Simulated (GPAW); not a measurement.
CsH (Pm-3m), treated twice.

```
Cs H
1.0
     3.81841    0.00000    0.00000
     0.00000    3.81841    0.00000
     0.00000    0.00000    3.81841
Cs H
1 1
Direct
  0.00000 0.00000 0.00000
  0.50000 0.50000 0.50000
```

The cell and positions are those that the Materials Project relaxed with its own functionals (PBE, PBE+U or r2SCAN), kept fixed. Spin-orbit coupling is left out unless a run names it.

The first (GPAW, G0W0 on LDA, PAW, 4×4×4 mesh, 232 bands, screening to 150 eV, Godby-Needs plasmon pole) moved the gap on the mesh from 2.27 eV to 4.51 eV.

What gap does the second give (GPAW, one-shot HSE06 on LDA, PAW, 4×4×4 mesh, static)?

3.76 eV, that is −0.75 eV from the first. A hybrid holds a fixed share of exchange, and no screening is computed.

The 4×4×4 mesh is coarse for this cell, which bears on the long-range parts of exchange and screening.

Wall times in the study that this comes from, which may hold more runs than are used here (GPAW, CsH, 2 atoms, cutoff 600 eV), all on 4 MPI ranks of Arm Neoverse V2, shared host:

| run | level | k-mesh | bands | screening cutoff | frequencies | wall time |
| --- | --- | --- | --- | --- | --- | --- |
| SCF | LDA | 6×6×6 | – | – | – | 3.8 s |
| states at fixed density | LDA | 4×4×4 | 509 | – | – | 21 s |
| G0W0 | LDA | 4×4×4 | 232 | 150 eV | plasmon pole | 95 s |
| hybrid levels | HSE06 on LDA | 4×4×4 | – | – | – | 2.7 s |

Each time is that of one step. Some steps read the files of earlier runs, which need not all be listed here.

[Paths, hosts, dates, memory and timing lines, banners, echoed tables and standing remarks are left out of the program output.]

[Logs are printed without paths, hosts, clocks, repeated set-up lines and the standing remarks that a program may print on its own settings, such as how far it seeks lower states.]

[Runs of the session that timed out or met a known fault of the program may be left out.]

[Hosts, paths, dates, database ids (printed as entryN), source tags and the programs' standing remarks are cut or masked in the printed files.]
